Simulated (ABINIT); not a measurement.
PbF2 (Fluorocronite), treated twice.

The database entry behind the starting cell differs from later determinations by our own check (0.1 to 0.3 % short, probably kX units), so it need not match the best structure at ambient conditions.

```
Pb F
1.0
     0.00000    2.96366    2.96366
     2.96366    0.00000    2.96366
     2.96366    2.96366    0.00000
Pb F
1 2
Direct
  0.00000 0.00000 0.00000
  0.25000 0.25000 0.25000
  0.75000 0.75000 0.75000
```

The cell and positions come from the Crystallography Open Database and are kept as given unless a step says otherwise. This is not the form that PbF2 usually takes at ambient conditions. Spin-orbit coupling is left out unless a run names it.

The first (ABINIT, G0W0 on LDA, norm-conserving files, 4×4×4 mesh, 81 bands, screening to 130.6 eV, Godby-Needs plasmon pole) moved the gap on the mesh from 4.28 eV to 6.50 eV.

What gap does the second give (ABINIT, evGW0 on LDA, norm-conserving files, 4×4×4 mesh, 81 bands, screening to 130.6 eV, Godby-Needs plasmon pole, carried to self-consistency)?

6.79 eV, that is +0.29 eV from the first. Updating the levels in G widens the gap a little.

The 4×4×4 mesh is coarse for this cell, which bears on the long-range parts of exchange and screening.

Where an edge is built on 6p states of lead, bismuth or thallium, scalar-relativistic gaps usually stand too wide, by a few tenths to over one eV.

Measured cost of this study's runs, whether or not they are used above (ABINIT, LDA, PbF2, 3 atoms, cutoff 36 Ha), all on 4 MPI ranks of Arm Neoverse V1, shared host:

| run | k-mesh | bands | screening cutoff | frequencies | runs | wall time |
| --- | --- | --- | --- | --- | --- | --- |
| SCF | 6×6×6 | – | – | – | 1 | 18 s |
| states at fixed density | 4×4×4 | 89 | – | – | 1 | 20 s |
| screening | 4×4×4 | 81 | 4.8 Ha | plasmon pole | 1 | 28 s |
| G0W0 self-energy | 4×4×4 | 81 | 4.8 Ha | plasmon pole | 1 | 10 s |
| evGW0 self-energy, one cycle | 4×4×4 | 81 | 4.8 Ha | plasmon pole | 3 | 69 to 70 s each |

Each time is that of one step. Some steps read the files of earlier runs, which need not all be listed here.

[Paths, hosts, dates, memory and timing lines, banners, echoed tables and standing remarks are left out of the program output.]

[Logs are printed without paths, hosts, clocks, repeated set-up lines and the standing remarks that a program may print on its own settings, such as how far it seeks lower states.]

[Runs of the session that timed out or met a known fault of the program may be left out.]

[Hosts, paths, dates, database ids (printed as entryN), source tags and the programs' standing remarks are cut or masked in the printed files.]

[G0W0 gaps are taken among the corrected bands and points alone; a level outside them can change the order at an edge.]

[Where the unnamed code stands beside ABINIT at settings called matched, ABINIT's density can come from a denser mesh and the files from another edition; pairs whose starting gaps differed by over 0.03 eV were left out, so agreement reads better than it is.]
